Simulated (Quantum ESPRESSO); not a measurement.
# Simulated XPS, UPS and emission spectra of HgS, part 3 of 15

What would valence photoemission of HgS look like, and what sets its shape?

Quantum ESPRESSO 7.5; DFT, PBE, plane waves, ultrasoft GBRV pseudopotentials, scalar-relativistic (the session's first sound run).

So far. Step 2 (The base run: self-consistent run): At this level the gap is 1.42 eV on the k-mesh of the self-consistent run, which can miss the band edges.

### Step 4. Projected DOS and spectra

projwfc.x splits the states by atom and shell, which the spectra need, since each shell has its own cross section.

The input, projwfc.in:

```
&projwfc
  prefix = 'pes'
  outdir = './tmp'
  filpdos = 'pes'
  ngauss = 0
  degauss = 0.00735
  DeltaE = 0.05
  Emin = -22.02
  Emax = 19.98
/
```

The run is started by

```console
OMP_NUM_THREADS=1 mpirun -n 4 projwfc.x -nk 4 -in projwfc.in > projwfc.out
```

Output:

```text
[banner, memory and clock lines left out]
Program PROJWFC v.7.5 starts

          URL

     ./tmp/pes.save/

     IMPORTANT: XC functional enforced from input :
     Exchange-correlation= PBE
                           (   1   4   3   4   0   0   0)
     Any further DFT definition will be discarded
     Please, verify this is what you really want

     G-vector sticks info

     Gaussian broadening (read from input): ngauss,degauss=   0    0.007350

     Calling projwave ....

  Problem Sizes
  natomwfc =           39
  nbnd     =           43
  nkstot   =           69
  npwx     =         4122
  nkb      =          108

     Atomic states used for projection
     (read from pseudopotential files):

     state #   1: atom   1 (Hg ), wfc  1 (l=2 m= 1)
     state #   2: atom   1 (Hg ), wfc  1 (l=2 m= 2)
     state #   3: atom   1 (Hg ), wfc  1 (l=2 m= 3)
     state #   4: atom   1 (Hg ), wfc  1 (l=2 m= 4)
     state #   5: atom   1 (Hg ), wfc  1 (l=2 m= 5)
     state #   6: atom   1 (Hg ), wfc  2 (l=0 m= 1)
     state #   7: atom   1 (Hg ), wfc  3 (l=1 m= 1)
     state #   8: atom   1 (Hg ), wfc  3 (l=1 m= 2)
     state #   9: atom   1 (Hg ), wfc  3 (l=1 m= 3)
     state #  10: atom   2 (Hg ), wfc  1 (l=2 m= 1)
     state #  11: atom   2 (Hg ), wfc  1 (l=2 m= 2)
     state #  12: atom   2 (Hg ), wfc  1 (l=2 m= 3)
     state #  13: atom   2 (Hg ), wfc  1 (l=2 m= 4)
     state #  14: atom   2 (Hg ), wfc  1 (l=2 m= 5)
     state #  15: atom   2 (Hg ), wfc  2 (l=0 m= 1)
     state #  16: atom   2 (Hg ), wfc  3 (l=1 m= 1)
[...]
state #  20: atom   3 (Hg ), wfc  1 (l=2 m= 2)
     state #  21: atom   3 (Hg ), wfc  1 (l=2 m= 3)
     state #  22: atom   3 (Hg ), wfc  1 (l=2 m= 4)
     state #  23: atom   3 (Hg ), wfc  1 (l=2 m= 5)
     state #  24: atom   3 (Hg ), wfc  2 (l=0 m= 1)
     state #  25: atom   3 (Hg ), wfc  3 (l=1 m= 1)
     state #  26: atom   3 (Hg ), wfc  3 (l=1 m= 2)
     state #  27: atom   3 (Hg ), wfc  3 (l=1 m= 3)
     state #  28: atom   4 (S  ), wfc  1 (l=0 m= 1)
     state #  29: atom   4 (S  ), wfc  2 (l=1 m= 1)
     state #  30: atom   4 (S  ), wfc  2 (l=1 m= 2)
     state #  31: atom   4 (S  ), wfc  2 (l=1 m= 3)
     state #  32: atom   5 (S  ), wfc  1 (l=0 m= 1)
     state #  33: atom   5 (S  ), wfc  2 (l=1 m= 1)
     state #  34: atom   5 (S  ), wfc  2 (l=1 m= 2)
     state #  35: atom   5 (S  ), wfc  2 (l=1 m= 3)
     state #  36: atom   6 (S  ), wfc  1 (l=0 m= 1)
     state #  37: atom   6 (S  ), wfc  2 (l=1 m= 1)
     state #  38: atom   6 (S  ), wfc  2 (l=1 m= 2)
     state #  39: atom   6 (S  ), wfc  2 (l=1 m= 3)

 k =   0.0000000000  0.0000000000  0.0000000000
==== e(   1) =    -6.16905 eV ====
     psi = 0.213*[#  28]+0.213*[#  32]+0.213*[#  36]+0.088*[#   6]+0.088*[#  15]
          +0.088*[#  24]+0.018*[#  21]+0.014*[#   2]+0.014*[#  11]+0.007*[#  22]
          +0.006*[#   5]+0.006*[#  14]+0.005*[#   3]+0.005*[#  12]+0.002*[#  38]
          +0.002*[#   4]+0.002*[#  13]+0.002*[#  31]+0.002*[#  35]
    |psi|^2 = 0.990
==== e(   2) =    -5.20909 eV ====
     psi = 0.218*[#  28]+0.218*[#  32]+0.218*[#  36]+0.078*[#   7]+0.078*[#  16]
          +0.078*[#  25]+0.016*[#   6]+0.016*[#  15]+0.016*[#  24]+0.009*[#  21]
          +0.007*[#   2]+0.007*[#  11]+0.004*[#  22]+0.003*[#   5]+0.003*[#  14]
          +0.003*[#  27]+0.002*[#   3]+0.002*[#  12]+0.002*[#   8]+0.002*[#  17]
          +0.002*[#   4]+0.002*[#  13]+0.002*[#  29]+0.002*[#  33]+0.002*[#  37]
          +0.002*[#  38]+0.001*[#  31]+0.001*[#  35]
    |psi|^2 = 0.995
==== e(   3) =    -5.20909 eV ====
     psi = 0.218*[#  28]+0.218*[#  32]+0.218*[#  36]+0.078*[#   7]+0.078*[#  16]
          +0.078*[#  25]+0.016*[#   6]+0.016*[#  15]+0.016*[#  24]+0.009*[#  21]
          +0.007*[#   2]+0.007*[#  11]+0.004*[#  22]+0.003*[#   5]+0.003*[#  14]
          +0.003*[#  27]+0.002*[#   3]+0.002*[#  12]+0.002*[#   8]+0.002*[#  17]
          +0.002*[#   4]+0.002*[#  13]+0.002*[#  29]+0.002*[#  33]+0.002*[#  37]
          +0.002*[#  38]+0.001*[#  31]+0.001*[#  35]
    |psi|^2 = 0.995
==== e(   4) =    -0.12764 eV ====
     psi = 0.160*[#  21]+0.120*[#   2]+0.120*[#  11]+0.075*[#  22]+0.057*[#   5]
          +0.057*[#  14]+0.042*[#  29]+0.042*[#  33]+0.042*[#  37]+0.040*[#   3]
          +0.040*[#  12]+0.020*[#   4]+0.020*[#  13]+0.016*[#  39]+0.016*[#  28]
          +0.016*[#  32]+0.016*[#  36]+0.013*[#  30]+0.013*[#  34]+0.008*[#  31]
          +0.008*[#  35]+0.007*[#   6]+0.007*[#  15]+0.007*[#  24]+0.006*[#  38]
          +0.005*[#   7]+0.005*[#  16]+0.005*[#  25]+0.002*[#   1]+0.002*[#  10]
          +0.002*[#  19]+0.001*[#  23]+0.001*[#  27]
    |psi|^2 = 0.995
==== e(   5) =    -0.12764 eV ====
     psi = 0.160*[#  21]+0.120*[#   2]+0.120*[#  11]+0.075*[#  22]+0.057*[#   5]
          +0.057*[#  14]+0.042*[#  29]+0.042*[#  33]+0.042*[#  37]+0.040*[#   3]
[...]
+0.002*[#  19]+0.001*[#  23]+0.001*[#  27]
    |psi|^2 = 0.995
==== e(   6) =     0.34355 eV ====
     psi = 0.172*[#  21]+0.129*[#   2]+0.129*[#  11]+0.077*[#   1]+0.077*[#  10]
[...]
+0.009*[#  32]+0.009*[#  36]+0.004*[#   4]+0.004*[#  13]
    |psi|^2 = 0.998
==== e(   7) =     0.37732 eV ====
     psi = 0.161*[#   1]+0.161*[#  10]+0.161*[#  19]+0.062*[#  23]+0.050*[#   4]
[...]
|psi|^2 = 0.998
==== e(   8) =     0.37732 eV ====
     psi = 0.161*[#   1]+0.161*[#  10]+0.161*[#  19]+0.062*[#  23]+0.050*[#   4]
[...]
|psi|^2 = 0.998
==== e(   9) =     0.68874 eV ====
     psi = 0.289*[#  23]+0.217*[#   4]+0.217*[#  13]+0.072*[#   5]+0.072*[#  14]
[...]
+0.001*[#  29]+0.001*[#  33]+0.001*[#  37]
    |psi|^2 = 0.999
==== e(  10) =     0.81250 eV ====
     psi = 0.171*[#   1]+0.171*[#  10]+0.171*[#  19]+0.139*[#  22]+0.104*[#   5]
[...]
+0.004*[#  12]
    |psi|^2 = 0.997
==== e(  11) =     0.89659 eV ====
     psi = 0.148*[#  23]+0.111*[#   4]+0.111*[#  13]+0.100*[#   1]+0.100*[#  10]
[...]
+0.001*[#  38]
    |psi|^2 = 0.997
==== e(  12) =     0.89659 eV ====
     psi = 0.148*[#  23]+0.111*[#   4]+0.111*[#  13]+0.100*[#   1]+0.100*[#  10]
[...]
+0.001*[#  38]
    |psi|^2 = 0.997
==== e(  13) =     1.16070 eV ====
     psi = 0.110*[#  20]+0.092*[#   3]+0.092*[#  12]+0.091*[#  22]+0.089*[#   5]
[...]
|psi|^2 = 0.999
==== e(  14) =     1.16070 eV ====
     psi = 0.110*[#  20]+0.092*[#   3]+0.092*[#  12]+0.091*[#  22]+0.089*[#   5]
[...]
|psi|^2 = 0.999
==== e(  15) =     1.26041 eV ====
     psi = 0.122*[#  22]+0.118*[#  20]+0.100*[#   3]+0.100*[#  12]+0.098*[#   5]
[...]
+0.001*[#  25]
[...]
+0.001*[#   7]+0.001*[#  16]+0.001*[#  25]
[...]
+0.001*[#   7]+0.001*[#  16]+0.001*[#  25]
[...]
+0.001*[#   9]+0.001*[#  18]
[...]
+0.001*[#   4]+0.001*[#  12]+0.001*[#  13]
[...]
+0.001*[#   4]+0.001*[#  12]+0.001*[#  13]
[...]
+0.002*[#  39]+0.001*[#  21]+0.001*[#  22]
[...]
+0.002*[#  39]+0.001*[#  21]+0.001*[#  22]
[...]
+0.003*[#  38]+0.002*[#  31]+0.002*[#  35]
[...]
+0.002*[#  35]
[...]
+0.001*[#  35]
[...]
+0.002*[#  39]
[...]
+0.002*[#  39]
[...]
psi = 0.003*[#  26]+0.002*[#   9]+0.002*[#  18]
[...]
+0.006*[#  37]+0.002*[#  27]+0.001*[#   8]+0.001*[#  17]
[...]
k =   0.0000000000  0.0000000000  0.1091248947
[...]
+0.002*[#  31]+0.002*[#  35]
[...]
+0.001*[#  35]+0.001*[#   8]+0.001*[#  17]
[...]
+0.001*[#   9]+0.001*[#  13]+0.001*[#  18]+0.001*[#  23]
[...]
+0.001*[#  31]+0.001*[#  35]
[...]
+0.001*[#   7]+0.001*[#  16]+0.001*[#  25]
[...]
+0.001*[#  30]+0.001*[#  34]
[...]
+0.001*[#  24]+0.001*[#  39]
[...]
+0.001*[#  39]
[...]
+0.002*[#   5]+0.002*[#  14]
[...]
+0.001*[#  20]+0.001*[#   1]+0.001*[#   3]
[...]
+0.003*[#  36]+0.002*[#   7]+0.002*[#  16]+0.002*[#  25]
[...]
+0.002*[#  13]+0.001*[#  26]
[...]
+0.001*[#  30]+0.001*[#  34]+0.001*[#  21]+0.001*[#  22]
[...]
+0.002*[#  11]+0.002*[#  38]
[...]
+0.001*[#  30]+0.001*[#  34]
[...]
+0.002*[#  35]
[...]
+0.001*[#  26]
[...]
+0.003*[#  39]+0.001*[#  29]+0.001*[#  33]+0.001*[#  37]
[...]
+0.002*[#  36]+0.002*[#  27]
[...]
+0.002*[#  37]
[...]
k =   0.0000000000  0.0000000000 -0.2182497894
[...]
+0.008*[#  10]+0.008*[#  19]+0.003*[#  31]+0.003*[#  35]
[...]
+0.002*[#   5]+0.002*[#  14]
[...]
+0.004*[#  25]+0.003*[#  28]+0.003*[#  32]+0.003*[#  36]
[...]
+0.004*[#  25]+0.003*[#  28]+0.003*[#  32]+0.003*[#  36]
[...]
+0.010*[#   3]+0.010*[#  12]+0.008*[#   4]+0.008*[#  13]
[...]
+0.001*[#   5]+0.001*[#  14]
[...]
+0.001*[#   5]+0.001*[#  14]
[...]
+0.004*[#  15]+0.004*[#  24]+0.004*[#   3]+0.004*[#  12]
[...]
+0.002*[#   2]+0.002*[#  11]
[...]
+0.004*[#  27]+0.003*[#  38]+0.002*[#  31]+0.002*[#  35]
[...]
+0.004*[#  27]+0.003*[#  38]+0.002*[#  31]+0.002*[#  35]
[...]
psi = 0.001*[#   7]+0.001*[#  16]+0.001*[#  25]
[...]
k =   0.0000000000  0.0962250449  0.0000000000
[...]
+0.002*[#  18]+0.001*[#   8]+0.001*[#  17]+0.001*[#  27]
[...]
+0.002*[#  21]+0.001*[#  29]+0.001*[#  33]+0.001*[#  37]
[...]
k =   0.0000000000  0.0962250449  0.1091248947
[...]
+0.004*[#  36]+0.002*[#  30]+0.002*[#  34]
[...]
+0.002*[#  28]+0.002*[#  32]+0.002*[#  36]
[...]
+0.002*[#  30]+0.002*[#  34]+0.001*[#  39]
[...]
+0.003*[#  30]+0.003*[#  34]+0.002*[#  39]
[...]
k =   0.0000000000  0.0962250449 -0.2182497894
[...]
+0.001*[#  26]+0.001*[#   9]+0.001*[#  18]
[...]
+0.008*[#
[... cut ...]
002*[#   6]+0.002*[#  15]
[...]
+0.002*[#  36]
[...]
+0.003*[#  33]+0.003*[#  37]
[...]
+0.001*[#  24]+0.001*[#  30]+0.001*[#  34]
[...]
k =  -0.0833333333  0.5292377467 -0.1091248947
[...]
+0.002*[#  25]+0.001*[#  23]+0.001*[#  20]
[...]
+0.001*[#  10]+0.001*[#  19]
[...]
+0.001*[#  35]
[...]
+0.003*[#  26]
[...]
+0.002*[#  25]+0.001*[#   9]+0.001*[#  18]
[...]
+0.001*[#  25]
[...]
+0.001*[#  38]
[...]
+0.001*[#  33]+0.001*[#  37]
[...]
+0.001*[#  37]
[...]
+0.001*[#  18]+0.001*[#  26]
[...]
+0.001*[#  37]+0.001*[#  39]
[...]
+0.001*[#  37]
[...]
+0.003*[#  28]+0.003*[#  32]+0.003*[#  36]+0.002*[#  27]
[...]
+0.003*[#  10]+0.003*[#  13]+0.003*[#  19]+0.002*[#  23]
[...]
+0.003*[#  36]
[...]
+0.002*[#  23]+0.002*[#   1]+0.002*[#  10]+0.002*[#  19]
    |psi|^2 = 0.996
==== e(  24) =     5.32736 eV ====
     psi = 0.152*[#  38]+0.124*[#  31]+0.124*[#  35]+0.068*[#  30]+0.068*[#  34]
[...]
+0.004*[#  23]+0.004*[#   5]+0.004*[#  14]+0.004*[#  22]
    |psi|^2 = 0.995
==== e(  25) =     5.63201 eV ====
     psi = 0.090*[#  29]+0.090*[#  33]+0.090*[#  37]+0.076*[#  38]+0.071*[#  31]
[...]
+0.004*[#  14]+0.003*[#   4]+0.003*[#  13]+0.003*[#  23]
    |psi|^2 = 0.992
==== e(  26) =     6.27380 eV ====
     psi = 0.159*[#  39]+0.126*[#  30]+0.126*[#  34]+0.076*[#  29]+0.076*[#  33]
[...]
+0.003*[#  13]+0.003*[#   5]+0.003*[#  14]+0.002*[#  22]
    |psi|^2 = 0.995
==== e(  27) =     6.52069 eV ====
     psi = 0.137*[#  39]+0.112*[#  30]+0.112*[#  34]+0.081*[#  29]+0.081*[#  33]
[...]
+0.003*[#  28]+0.003*[#  32]+0.003*[#  36]+0.003*[#  27]
    |psi|^2 = 0.995
==== e(  28) =     9.46678 eV ====
     psi = 0.097*[#   6]+0.097*[#  15]+0.097*[#  24]+0.082*[#  29]+0.082*[#  33]
[...]
+0.003*[#   5]+0.003*[#  14]+0.001*[#   4]+0.001*[#  13]
    |psi|^2 = 0.936
==== e(  29) =     9.81762 eV ====
     psi = 0.109*[#   6]+0.109*[#  15]+0.109*[#  24]+0.032*[#  29]+0.032*[#  33]
[...]
+0.028*[#  36]+0.009*[#   7]+0.009*[#  16]+0.009*[#  25]+0.006*[#  21]
          +0.004*[#   2]+0.004*[#  11]+0.002*[#   3]+0.002*[#  12]+0.001*[#  22]
          +0.001*[#   5]+0.001*[#  14]
    |psi|^2 = 0.915
==== e(  30) =    10.72608 eV ====
     psi = 0.118*[#  26]+0.091*[#   9]+0.091*[#  18]+0.049*[#   6]+0.049*[#  15]
          +0.049*[#  24]+0.048*[#   7]+0.048*[#  16]+0.048*[#  25]+0.038*[#   8]
          +0.038*[#  17]+0.033*[#  38]+0.027*[#  31]+0.027*[#  35]+0.015*[#  29]
          +0.015*[#  33]+0.015*[#  37]+0.014*[#  28]+0.014*[#  32]+0.014*[#  36]
          +0.013*[#  30]+0.013*[#  34]+0.012*[#  27]+0.007*[#  39]+0.002*[#  21]
          +0.002*[#   2]+0.002*[#  11]
    |psi|^2 = 0.902
==== e(  31) =    10.92843 eV ====
     psi = 0.078*[#   6]+0.078*[#  15]+0.078*[#  24]+0.063*[#  26]+0.052*[#   9]
          +0.052*[#  18]+0.044*[#  39]+0.042*[#  30]+0.042*[#  34]+0.036*[#  31]
          +0.036*[#  35]+0.036*[#   7]+0.036*[#  16]+0.036*[#  25]+0.034*[#  38]
          +0.028*[#   8]+0.028*[#  17]+0.021*[#  2
```

Run time: 2.1 s. Hardware: 4 MPI ranks of Arm Neoverse V2, shared host; 8.6 s of CPU time.

This step gave:

- zero of energy: valence-band maximum
- gap from the DOS mesh: 1.425 eV
- share of occupied states in no projected shell: 0.0031 of the occupied states in the window

The DOS has structure finer than the step of the table below, so its rows give means over 1 eV, whole bins alone (the curve runs from -13.6 to 10.1 eV). Peaks (eV: height): total -12.1: 6.74, -5.9: 35.4, -4.1: 8.66, -0.6: 6.00; Hg 5d -5.9: 34.6; S 3p -4.1: 2.96, -1.7: 4.05, -1.1: 4.07, -0.6: 4.71; S 3s -12.7: 4.38, -12.1: 4.86; Hg 6s -12.7: 0.486, -4.1: 2.91, 2.5: 1.34, 3.5: 1.25.

Table of DOS by E, zero at the valence-band maximum; means over each step; values in states/eV/cell:

| E (eV) | total | Hg 5d | S 3p | S 3s | Hg 6s | Hg 6p |
| --- | --- | --- | --- | --- | --- | --- |
| -13 | 3.07 | 0.367 | 0.0323 | 2.01 | 0.264 | 0.383 |
| -12 | 2.92 | 0.162 | 0.0185 | 2.07 | 0.0534 | 0.612 |
| -11 | 0 | 0 | 0 | 0 | 0 | 0 |
| -10 | 0 | 0 | 0 | 0 | 0 | 0 |
| -9 | 0 | 0 | 0 | 0 | 0 | 0 |
| -8 | 1.49 | 1.05 | 0.326 | 0.0143 | 0.0783 | 0.0158 |
| -7 | 8.76 | 7.23 | 1.04 | 0.164 | 0.118 | 0.183 |
| -6 | 19.4 | 18.6 | 0.454 | 0.159 | 0.0664 | 0.150 |
| -5 | 0.559 | 0.336 | 0.0810 | 0.0378 | 0.0793 | 0.0235 |
| -4 | 4.98 | 0.998 | 1.82 | 0.174 | 1.61 | 0.354 |
| -3 | 2.53 | 0.194 | 1.55 | 0.107 | 0.334 | 0.336 |
| -2 | 4.15 | 0.263 | 3.13 | 0.0787 | 0.199 | 0.450 |
| -1 | 4.75 | 0.374 | 3.73 | 0.0721 | 0.187 | 0.356 |
| 0 | 1.37 | 0.122 | 1.12 | 0.00752 | 0.0520 | 0.0553 |
| 1 | 0.0119 | 0.00122 | 0.00519 | 0.00183 | 0.00289 | 7.1e-4 |
| 2 | 1.51 | 0.0639 | 0.492 | 0.145 | 0.463 | 0.257 |
| 3 | 3.37 | 0.0988 | 1.08 | 0.224 | 1.07 | 0.624 |
| 4 | 2.69 | 0.0458 | 0.613 | 0.134 | 0.506 | 1.11 |
| 5 | 2.56 | 0.0148 | 0.323 | 0.0874 | 0.184 | 1.58 |
| 6 | 3.49 | 0.0237 | 0.467 | 0.0638 | 0.128 | 2.26 |
| 7 | 4.10 | 0.0302 | 0.560 | 0.0768 | 0.113 | 2.67 |
| 8 | 2.10 | 0.00679 | 0.138 | 0.0633 | 0.0394 | 0.801 |
| 9 | 3.21 | 0.00489 | 0.175 | 0.0738 | 0.0369 | 1.14 |

Sums over each group's atoms; a table of it gives point samples, which can step over narrow peaks. The DOS of the group by E, zero at the valence-band maximum; values in states/eV:

| E (eV) | Hg1: Hg 5d | S4: S 3p | S4: S 3s | Hg1: Hg 6s | Hg1: Hg 6p |
| --- | --- | --- | --- | --- | --- |
| -12 | 0.128 | 0.0179 | 2.99 | 0.0200 | 0.960 |
| -10 | 0 | 0 | 0 | 0 | 0 |
| -8 | 0.168 | 0.0600 | 1.3e-4 | 0.0178 | 8.9e-4 |
| -6 | 29.5 | 0.407 | 0.107 | 0.0700 | 0.131 |
| -4 | 1.32 | 2.20 | 0.228 | 2.13 | 0.398 |
| -2 | 0.290 | 3.53 | 0.0874 | 0.209 | 0.514 |
| 0 | 0.0752 | 0.678 | 0.00190 | 0.0205 | 0.0141 |
| 2 | 0.0496 | 0.340 | 0.114 | 0.304 | 0.191 |
| 4 | 0.0221 | 0.299 | 0.0899 | 0.261 | 0.878 |
| 6 | 0.0271 | 0.550 | 0.0691 | 0.116 | 2.31 |
| 8 | 0.00523 | 0.0923 | 0.0677 | 0.0346 | 0.688 |
| 10 | 0.00559 | 0.175 | 0.0413 | 0.0261 | 1.06 |

This run's widths, added to any smearing of the DOS itself: Gaussian 0.35 eV, Lorentzian 0.1 eV plus 0.03 an eV of depth. The intensity by binding energy, zero at the valence-band maximum; values in % of the maximum within 13 eV:

| binding energy (eV) | 21.2 eV | 60 eV | 1486.7 eV | 8047.8 eV |
| --- | --- | --- | --- | --- |
| -1 | 0.639 | 0.188 | 0.188 | 0.181 |
| 0 | 9.95 | 1.31 | 1.18 | 0.920 |
| 1 | 36.4 | 4.30 | 3.92 | 3.07 |
| 2 | 32.8 | 3.80 | 3.55 | 2.96 |
| 3 | 16.4 | 2.69 | 2.84 | 3.02 |
| 4 | 25.9 | 8.00 | 9.12 | 11.5 |
| 5 | 8.04 | 6.65 | 6.75 | 6.91 |
| 6 | 99.0 | 99.0 | 99.0 | 99.0 |
| 7 | 40.0 | 33.2 | 33.3 | 33.3 |
| 8 | 8.71 | 6.42 | 6.45 | 6.47 |
| 9 | 1.36 | 1.15 | 1.19 | 1.19 |
| 10 | 0.650 | 0.614 | 0.691 | 0.698 |
| 11 | 0.394 | 0.569 | 0.804 | 0.820 |
| 12 | - | 2.90 | 5.57 | 5.69 |
| 13 | - | 3.29 | 5.76 | 6.07 |

Maxima picked by a test of local sharpness, so broad peaks and shoulders can be missing; peaks within 0.45 eV of a curve's cut are left out. Valence peaks, by row:

| photon energy (eV) | binding energy (eV) | height (% of the maximum within 13 eV) | main shell | its share (%) |
| --- | --- | --- | --- | --- |
| 21.2 | 6.014 | 100 | Hg 5d | 95.06 |
| 21.2 | 4.064 | 26.58 | S 3p | 67.02 |
| 21.2 | 1.714 | 36.52 | S 3p | 91.74 |
| 21.2 | 0.664 | 38.65 | S 3p | 92.01 |
| 60 | 12.61 | 4.671 | S 3s | 52.25 |
| 60 | 6.014 | 100 | Hg 5d | 99.56 |
| 60 | 4.164 | 8.623 | Hg 5d | 84.67 |
| 1487 | 12.56 | 8.343 | S 3s | 71.2 |
| 1487 | 6.014 | 100 | Hg 5d | 99.38 |
| 1487 | 4.114 | 9.779 | Hg 5d | 74 |
| 8048 | 12.56 | 8.644 | S 3s | 65.31 |
| 8048 | 6.014 | 100 | Hg 5d | 99.36 |
| 8048 | 4.114 | 12.27 | Hg 5d | 58.97 |

The intensity has structure finer than the step of the table below, so its rows give means over 1 eV, whole bins alone (the curve runs from -13.6 to 1.46 eV). Peaks (eV: height): S K-beta -6.7: 28.8, -1.1: 100.0; S K-beta, E along x -6.7: 29.5, -1.6: 112; S K-beta, E along y -6.7: 29.5, -1.6: 112; S K-beta, E along z -7.4: 29.0, -0.7: 93.7; S L2,3 -12.5: 99.9.

Shapes are the site's partial DOS without matrix elements, which overweights lines from ligand s bands. Table of intensity by emission energy less the core level's binding energy, zero at the valence-band maximum; means over each step; values in % of the unpolarised maximum:

| emission energy less the core level's binding energy (eV) | S K-beta | S K-beta, E along x | S K-beta, E along y | S K-beta, E along z | S L2,3 |
| --- | --- | --- | --- | --- | --- |
| -13 | 1.16 | 1.32 | 1.33 | 0.840 | 62.4 |
| -12 | 1.21 | 1.31 | 1.31 | 1.01 | 66.1 |
| -11 | 1.09 | 1.05 | 1.05 | 1.17 | 6.49 |
| -10 | 1.56 | 1.41 | 1.41 | 1.86 | 1.90 |
| -9 | 3.08 | 2.52 | 2.52 | 4.19 | 1.02 |
| -8 | 11.4 | 8.00 | 8.00 | 18.3 | 1.47 |
| -7 | 25.0 | 23.7 | 23.7 | 27.5 | 5.63 |
| -6 | 18.5 | 18.8 | 18.8 | 18.0 | 5.74 |
| -5 | 16.7 | 16.5 | 16.5 | 16.9 | 2.37 |
| -4 | 45.3 | 41.1 | 41.1 | 53.8 | 6.09 |
| -3 | 54.2 | 52.0 | 52.0 | 58.7 | 4.07 |
| -2 | 87.3 | 96.9 | 96.9 | 68.2 | 3.08 |
| -1 | 97.7 | 103 | 103 | 86.9 | 2.76 |
| 0 | 43.9 | 46.8 | 46.8 | 38.3 | 0.457 |

Sums over each group's atoms; left-over states aren't shared out by site. Site centres, by row:

| group | element | shell | occupied states | centre of occupied part (eV) | centre up to the window's top (eV) |
| --- | --- | --- | --- | --- | --- |
| Hg1 | Hg | 5d | 29.66 | -6.176 | -6.077 |
| Hg1 | Hg | 6s | 3.039 | -4.73 | -0.885 |
| Hg1 | Hg | 6p | 2.918 | -6.317 | 3.65 |
| S4 | S | 3s | 4.9 | -11.16 | -8.708 |
| S4 | S | 3p | 13.31 | -2.655 | -0.9763 |

(Part 3 of 15 ends here.)

[Logs are printed without paths, hosts, clocks, repeated set-up lines and the standing remarks that a program may print on its own settings, such as how far it seeks lower states.]

[Hosts, paths, dates, database ids (printed as entryN), source tags and the programs' standing remarks are cut or masked in the printed files.]

[Maps of the electrostatic potential energy from the unnamed code leave out the sawtooth potential of an applied field or a dipole correction, so their vacuum need not be flat; work functions include it.]

[Peak lists hold at most the 14 tallest peaks of each spectrum; further lines can be left out.]
